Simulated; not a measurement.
# GaAs (F-43m): the host for defect calculations

Aim: the runs on the perfect crystal GaAs (F-43m) that a defect calculation needs first.

Calculated with an electronic-structure code; plane-wave PAW DFT, PBEsol; relaxation of the host's cell and atoms; PAW set soft_1, in the first sound run; inputs show where later runs differ.

### 1. The starting structure

The structure is cubic, space group F-43m (No. 216). The conventional cell has a = 5.660 Å, b = 5.660 Å, c = 5.660 Å, α = 90.00°, β = 90.00°, γ = 90.00°. Ga has 4 As at 2.45 Å nearest. As has 4 Ga at 2.45 Å nearest. Farther neighbours are not listed.

### 2. Host cell relaxation

Lattice and positions are set free, within the symmetry that the program keeps.

Contents of cell/input.yaml:

```yaml
crystal:
  lattice:
    - [0.0, 2.83, 2.83]
    - [2.83, 0.0, 2.83]
    - [2.83, 2.83, 0.0]
  atoms:
    - { symbol: Ga, position: [0.0, 0.0, 0.0] }
    - { symbol: As, position: [0.25, 0.25, 0.25] }
basis:
  ecutwfc: 420
  xc_grid: 2
hamiltonian:
  xc: pbesol
  pseudopotentials: { kind: paw, paw: { folder: soft_1 }, xc_functional: pbe }
kpoints:
  mp_grid: { grid: [9, 9, 9] }
scf:
  occupations: { method: fixed }
  max_iter: 100
relax:
  f_tol: 0.005
  max_steps: 60
  cell: {}
output:
  forces: true
  stress: true
checkpoint:
  write: "../cell.run"
  compress: false
  write_wavefunctions: false
  write_every: 100000
```

Launch:

```bash
$ dft run input.yaml --threads 32 --pin off --max-ram 84787MiB --backend cpu --events-out ev --progress --plain --runs-dir out
```

Numbers of over 12 decimals in the logs are rounded to 6 here.

Output:

```text
[... repeated set-up lines and file paths are left out, and long positions are rounded to six places ...]
Engine: dft, aarch64-unknown-linux-gnu
Pseudopotentials: kind: paw
Pseudopotential: Ga, paw, valence charge 13, recommended cutoff 420 eV (normal), soft_1/Ga.paw
Pseudopotential: As, paw, valence charge 15, recommended cutoff 420 eV (normal), soft_1/As.paw
Functional definition: PBEsol
  exchange = pbesol_x
  correlation = pbesol_c
Crystal: 2 atoms, lattice volume = 45.330 Å³
Basis set: ecut = 420 eV, 893 PW (Γ), exchange–correlation on 54×54×54 points (8 copies of the dense FFT grid, shifted against one another)
Bands: 18, of which v1, the nominal top of the filled ones, is band 14 counted from 1 (13 counted from 0)
Symmetry: 24 space group operations
Space group: F-43m (ITA 216), of the structure as read, at distance tolerance 3.6e-5 Å
k-points: 35 of 729 (time reversal used)
Non-local potential: Ga, projectors of the file, l = 0: 2, l = 1: 2, l = 2: 3, l = 3: 1
Non-local potential: As, projectors of the file, l = 0: 2, l = 1: 2, l = 2: 3, l = 3: 1
PAW form: soft (Blöchl's): semilocal exchange-correlation on the pseudo side does not see the compensation charge
PAW frozen core: Ga, regenerated for the run's functional, and the local potential with it (the file was generated under x = pbe(κ = 0.804, μ = 0.219515), c = pbe(β = 0.066725))
PAW frozen core: As, regenerated for the run's functional, and the local potential with it (the file was generated under x = pbe(κ = 0.804, μ = 0.219515), c = pbe(β = 0.066725))
PAW one-centre angular grid: Ga, 590 points (default); XC on 64 Gauss nodes
PAW one-centre angular grid: As, 590 points (default); XC on 64 Gauss nodes
Initial density: superposition of atomic densities (chi_scale 0.1, normalization cell, long waves kept (reshape's long-wave potential 0.00 eV rms))
Initial wavefunctions: pseudopotential atomic-orbital guess
Functional: x = pbesol(κ = 0.804, μ = 0.123457), c = pbesol(β = 0.046)
SCF iter   1: F=—  HF=-8556.981190 eV  |Δ(HF+E_count)|=         —  Δρ=4.30e-2  dr2=4.67e-1  Hψ=2679
preconditioner: auto → none  [insulator: Δε(μ)=0.472 eV  Ē_g=15.649 eV  n_scr=14 (ndim 8)  ℏωp=23.4 eV  f_vac=0.001  ε∞_Penn≈3.2]
SCF iter   2: F=—  HF=-8556.887307 eV  |Δ(HF+E_count)|=   9.39e-2  Δρ=1.82e-2  dr2=8.17e-2  Hψ=991
SCF iter   3: F=—  HF=-8556.874765 eV  |Δ(HF+E_count)|=   1.25e-2  Δρ=5.45e-3  dr2=8.30e-3  Hψ=1030
SCF iter   4: F=—  HF=-8556.868340 eV  |Δ(HF+E_count)|=   6.43e-3  Δρ=9.26e-4  dr2=1.21e-4  Hψ=1050
SCF iter   5: F=—  HF=-8556.868394 eV  |Δ(HF+E_count)|=   5.46e-5  Δρ=1.97e-4  dr2=1.32e-5  Hψ=1196
SCF iter   6: F=—  HF=-8556.868386 eV  |Δ(HF+E_count)|=   7.93e-6  Δρ=5.66e-5  dr2=1.13e-6  Hψ=1120
SCF iter   7: F=—  HF=-8556.868386 eV  |Δ(HF+E_count)|=   2.30e-7  Δρ=1.03e-5  dr2=2.60e-8  Hψ=2639
SCF iter   8: F=-8556.868386 eV  HF=-8556.868386 eV  |Δ(HF+E_count)|=   1.17e-8  Δρ=2.70e-6  dr2=1.93e-9  Hψ=2231
SCF 1 converged in 8 iterations: F = -8556.868386 eV  dr2 = 1.93e-9
  greatest PAW one-centre occupation: 0.999 electrons in one spin orbital (limit 2), on the As atom at site 1 (counted from 0), in its partial waves of l = 2
relax step   1: F+E_penalty+E_count = -8556.86838623 eV  Δ(F+E_penalty+E_count) = +0.000e0 eV  max|allowed force component| = 2.024e-18 eV/Å  Δτ_max = 0.0000 Å  P = -0.028 GPa  Ω = 45.330 Å³  (8 SCF iters, dr2 threshold 1.00e-7 eV, accepted)
Initial density: handed on by an earlier stage of this run
Initial wavefunctions: pseudopotential atomic-orbital guess (no wavefunctions were taken with the density)
iter 1 solved again at ethr=3.31e-7 eV; its pass at ethr=3.10e-3 eV (dr2=9.26e-5 eV) is discarded
SCF iter   1: F=—  HF=-8556.868387 eV  |Δ(HF+E_count)|=         —  Δρ=2.32e-6  dr2=1.53e-9  Hψ=4148
eigensolver tolerance schedule: the retry pair's looser diagonalisation over-reported the residual by 60632.48 of it (diagonalisation noise at an unbounded share of the residual, at the tolerance the schedule requests for it); [...]
SCF iter   2: F=—  HF=-8556.868386 eV  |Δ(HF+E_count)|=   1.05e-6  Δρ=7.67e-7  dr2=1.88e-10  Hψ=1460
SCF iter   3: F=—  HF=-8556.868386 eV  |Δ(HF+E_count)|=  7.46e-11  Δρ=5.26e-7  dr2=6.84e-11  Hψ=961
SCF iter   4: F=—  HF=-8556.868386 eV  |Δ(HF+E_count)|=  1.40e-10  Δρ=2.56e-7  dr2=2.20e-11  Hψ=1145
SCF iter   5: F=-8556.868386 eV  HF=-8556.868386 eV  |Δ(HF+E_count)|=  2.00e-11  Δρ=5.99e-8  dr2=8.26e-13  Hψ=2726
SCF 2 converged in 5 iterations: F = -8556.868386 eV  dr2 = 8.26e-13
relax step   2: F+E_penalty+E_count = -8556.86838624 eV  Δ(F+E_penalty+E_count) = -2.521e-9 eV  max|allowed force component| = 2.024e-18 eV/Å  Δτ_max = 0.0000 Å  P = -0.028 GPa  Ω = 45.330 Å³  stress off target by 2.79e-2 GPa  SCF on the basis re-selected at this cell (its energy is not comparable with the rows above)  (5 SCF iters)
basis re-selected at this cell: Δ(F+E_penalty+E_count) = -2.521e-9 eV, ΔP = -0.000 GPa vs the last step (what re-selecting the basis moved, of the pressure what is left beyond the Pulay correction that the steps carried, after the strain that the cell walked [...]
SCF converged after 5 iterations
Free energy (F): -8556.868386 eV
Harris-Foulkes:  -8556.868386 eV  (|F-HF|=1.82e-12)
Internal energy: -8556.868386 eV  (E = F + TS)
E sigma→0 (E₀):  -8556.868386 eV
Fermi energy:    7.747440 eV
--- Per-component energies (eV) ---
  E_band       = -324.586833
  E_kinetic    = 209.813190
  E_local      = -3665.109939  (includes V_loc(G=0)·N_el)
  E_nonlocal   = -484.107504
  E_hartree    = 2132.439748
  E_xc         = -132.888089
  E_vxc        = -129.887078  (∫ρ·V_xc dr)
  E_paw        = -3923.121049  (= ΣΔE_a)
  E_vpaw       = -520.174814  (= ΣTr[D̂ρ^β])
  E_aug_tail   = -0.000251  (compensation charges beyond the density's cutoff)
  E_ewald      = -2695.723902
  E_core_change = 1.829409  (= ΣΔE_core)
  E_smearing   = -0.000000  (= −TS)
  E_closure    = -0.000000  (closes the sum)
  Σ components = -8556.868386   (vs F -8556.868386, Δ=0.00e0)
--- Forces (eV/Å), atoms counted from 1 ---
  atom   1  Ga    -0.00000000     0.00000000     0.00000000
  atom   2  As    -0.00000000     0.00000000     0.00000000
  max |Σ_I F_I| component: 2.37e-17 eV/Å
--- Stress (GPa, compression-positive) ---
       -0.027882       0.000000      -0.000000
        0.000000      -0.027882       0.000000
        0.000000       0.000000      -0.027882
  P = ⅓ Tr σ = -0.0279 GPa (-0.279 kbar)
--- Relaxed structure (1 steps of the walk, 1 accepted, 1 SCFs on fresh bases) ---
  F+E_penalty+E_count = -8556.86838624 eV   max|allowed force component| = 2.024e-18 eV/Å   (the final SCF, on the basis selected at the relaxed cell)
  cell:  # Å, volume = 45.3304 Å³
    - [0.0, 2.83, 2.83]
    - [2.83, 0.0, 2.83]
    - [2.83, 2.83, 0.0]
  atoms:
    - { symbol: Ga, position: [0.0, 0.0, 0.0] }
    - { symbol: As, position: [0.250000, 0.250000, 0.250000] }
```

Wall time 0.87 s (32 threads of Arm Neoverse V2, shared host); peak memory 0.18 GiB.

Little changed from the start: no atom moved by 0.005 Å and no cell edge by 0.1 %.

This step gave:

* pressure: -0.02788 GPa

### 3. Dielectric tensors of the host

The response to a uniform electric field gives the electronic dielectric tensor.

This step: plane-wave PAW DFPT, PBEsol; dielectric tensors, Born charges and zone-centre modes of the host; PAW set soft_1.

Contents of eps/input.yaml:

```yaml
crystal:
  lattice:
    - [0.0, 2.83, 2.83]
    - [2.83, 0.0, 2.83]
    - [2.83, 2.83, 0.0]
  atoms:
    - { symbol: Ga, position: [0.0, 0.0, 0.0] }
    - { symbol: As, position: [0.25, 0.25, 0.25] }
basis:
  ecutwfc: 420
hamiltonian:
  xc: pbesol
  pseudopotentials: { kind: paw, paw: { folder: soft_1 }, xc_functional: pbe }
kpoints:
  mp_grid: { grid: [7, 7, 7] }
scf:
  occupations: { method: fixed }
  max_iter: 100
phonons:
  method: dfpt
  dielectric: true
  rigid_motions: translations
```

Output:

```text
[...]
Crystal: 2 atoms, lattice volume = 45.330 Å³
Basis set: ecut = 420 eV, 893 PW (Γ), exchange–correlation on 54×54×54 points (8 copies of the dense FFT grid, shifted against one another)
Bands: 18, of which v1, the nominal top of the filled ones, is band 14 counted from 1 (13 counted from 0)
Symmetry: 24 space group operations
k-points: 64 of 343 (irreducible under 4 space group operations, time reversal used)
[...]
SCF iter   1: F=—  HF=-8556.972974 eV  |Δ(HF+E_count)|=         —  Δρ=4.31e-2  dr2=4.71e-1  Hψ=4907
[...]
SCF iter   9: F=-8556.859407 eV  HF=-8556.859407 eV  |Δ(HF+E_count)|=  7.20e-10  Δρ=3.30e-7  dr2=3.58e-11  Hψ=7523
SCF 1 converged in 9 iterations: F = -8556.859407 eV  dr2 = 3.58e-11
[...]
NSCF: frozen V_eff on 6 k-points
DFPT response loops at Γ: preconditioner auto → none (the input reference at scf.mixing.eps_inf says where Resta's filter doesn't serve); β = 0.50; Broyden in place of MSR1
── the response to a field inside a basis, on 10×10×10 k-points: an SCF that follows is theirs, and a resumed run solves both again ──
Bands: 15, of which v1, the nominal top of the filled ones, is band 14 counted from 1 (13 counted from 0)
k-points: 110
[...]
Eigensolver: Dense (110 Hₖ)
SCF iter   1: F=—  HF=-8556.869600 eV  |Δ(HF+E_count)|=         —  Δρ=3.26e-4  dr2=6.69e-5
[...]
SCF iter   4: F=-8556.869580 eV  HF=-8556.869580 eV  |Δ(HF+E_count)|=   2.19e-8  Δρ=1.37e-5  dr2=6.22e-8
SCF 1 converged in 4 iterations: F = -8556.869580 eV  dr2 = 6.22e-8
[...]
WARN: field response: ε∞ stands inside a basis, on 10×10×10 points; [...]
SCF converged after 9 iterations
Free energy (F): -8556.859407 eV
[...]
Internal energy: -8556.859407 eV  (E = F + TS)
E sigma→0 (E₀):  -8556.859407 eV
Fermi energy:    7.751183 eV
[...]
--- Band table (eV; the first three rows and the last of 64) ---
[...]
--- Phonons (Γ-DFPT): 2 representative perturbations + reference, on 64 of 343 k-points (Σ response iterations 6) ---
  k mesh reduced under 4 symmetry operations, with k and −k counted as one. Each operation leaves every solved perturbation unchanged. A smaller set is not considered because the run solves the response to a homogeneous field
  ASR residual: 1.188e-4 → 0.000e0 eV/Å²; symmetrization residual: 3.264e-7 eV/Å²
  ASR residual per site (eV/Å²): 1.19e-4 8.57e-5
  Γ frequencies (cm⁻¹): 0.00 0.00 0.00 262.78 262.78 262.78
  ε∞ (high-frequency dielectric tensor):
       14.256895     0.000000    -0.000000
        0.000000    14.256895     0.000000
       -0.000000     0.000000    14.256895
  ε⁰ (static dielectric tensor: ions relaxed, cell fixed):
       16.208466     0.000000    -0.000000
        0.000000    16.208466     0.000000
       -0.000000     0.000000    16.208466
  ε⁰ − ε∞ (ionic part):
        1.951572     0.000000    -0.000000
        0.000000     1.951572     0.000000
       -0.000000     0.000000     1.951572
  softest optical mode at Γ: 262.78 cm⁻¹; the repairs (sum rule, projections) moved no ω² at Γ by more than (0.69 cm⁻¹)²
  Born effective charges Z* (e; rows j = field, columns β = displacement):
    site 0:
         2.11745    0.00000   -0.00000
         0.00000    2.11745    0.00000
         0.00000    0.00000    2.11745
    site 1:
        -2.11745   -0.00000    0.00000
        -0.00000   -2.11745   -0.00000
        -0.00000   -0.00000   -2.11745
  Z* charge neutrality: 9.146e-5 e pre-enforcement
  solved inside a basis spanned on kpoints, on 10×10×10 k-points transformed towards the longest dipole: ε∞ is read to err by 4.1e-2, Z* by 1.6e-2 e (field_mesh: kpoints solves on kpoints); Z* is corrected for what the basis lacks
  optical modes at Γ without the LO–TO term, one row a degenerate level:
      ω (cm⁻¹)  modes    IR ((D/Å)²/amu)
        262.78      3             8.5927
  optical modes at Γ + LO–TO along q̂ = [1.0000, 0.0000, 0.0000]:
      ω (cm⁻¹)  modes    IR ((D/Å)²/amu)
        262.78      2             5.7285
        280.19      1             2.8642
  optical modes at Γ + LO–TO along q̂ = [0.0000, 1.0000, 0.0000]:
      ω (cm⁻¹)  modes    IR ((D/Å)²/amu)
        262.78      2             5.7285
        280.19      1             2.8642
  optical modes at Γ + LO–TO along q̂ = [0.0000, 0.0000, 1.0000]:
      ω (cm⁻¹)  modes    IR ((D/Å)²/amu)
        262.78      2             5.7285
        280.19      1             2.8642
```

Wall time 6.9 s (32 threads); peak memory 0.21 GiB.

Electronic dielectric tensor:

```
14.26  0.00  0.00
 0.00 14.26  0.00
 0.00  0.00 14.26
```

Static dielectric tensor:

```
16.21  0.00  0.00
 0.00 16.21  0.00
 0.00  0.00 16.21
```

The electronic dielectric tensor is isotropic, 14.26. The static dielectric tensor is isotropic, 16.21.

### 4. Host on a dense mesh

This step: plane-wave PAW DFT, PBEsol; single point of the defect-free host, a test of the k-point sampling; PAW set soft_1.

Contents of dense/input.yaml:

```yaml
crystal:
  lattice:
    - [0.0, 2.83, 2.83]
    - [2.83, 0.0, 2.83]
    - [2.83, 2.83, 0.0]
  atoms:
    - { symbol: Ga, position: [0.0, 0.0, 0.0] }
    - { symbol: As, position: [0.25, 0.25, 0.25] }
basis:
  ecutwfc: 420
  xc_grid: 2
hamiltonian:
  xc: pbesol
  pseudopotentials: { kind: paw, paw: { folder: soft_1 }, xc_functional: pbe }
kpoints:
  mp_grid: { grid: [9, 9, 9] }
scf:
  occupations: { method: fermi_dirac, width: 0.01 }
  max_iter: 100
  lower_state_search: "off"
checkpoint:
  write: "../dense.run"
  compress: false
  write_wavefunctions: false
  write_every: 100000
```

Output:

```text
[...]
Crystal: 2 atoms, lattice volume = 45.330 Å³
Basis set: ecut = 420 eV, 893 PW (Γ), exchange–correlation on 54×54×54 points (8 copies of the dense FFT grid, shifted against one another)
Bands: 18, of which v1, the nominal top of the filled ones, is band 14 counted from 1 (13 counted from 0)
Symmetry: 24 space group operations
[...]
k-points: 35 of 729 (time reversal used)
[...]
SCF iter   1: F=—  HF=-8556.981188 eV  |Δ(HF+E_count)|=         —  Δρ=4.28e-2  dr2=4.63e-1  Hψ=2989
[...]
SCF iter   8: F=-8556.868386 eV  HF=-8556.868386 eV  |Δ(HF+E_count)|=   1.46e-8  Δρ=2.55e-6  dr2=1.73e-9  Hψ=1446
SCF 1 converged in 8 iterations: F = -8556.868386 eV  dr2 = 1.73e-9
[...]
SCF converged after 8 iterations
Free energy (F): -8556.868386 eV
[...]
Internal energy: -8556.868386 eV  (E = F + TS)
E sigma→0 (E₀):  -8556.868386 eV
Fermi energy:    7.962958 eV
[...]
```

It took 0.45 s on 32 threads; peak memory 0.12 GiB.

(Part 1 of 2 ends here.)

[Logs are printed without paths, hosts, clocks, repeated set-up lines and the standing remarks that a program may print on its own settings, such as how far it seeks lower states.]

[Hosts, paths, dates, database ids (printed as entryN), source tags and the programs' standing remarks are cut or masked in the printed files.]

[Runs of the host that timed out are not shown.]

[For some hosts the program warned that the k-mesh of the response run may be too coarse for force constants and the static dielectric constant; such warnings are not always shown.]
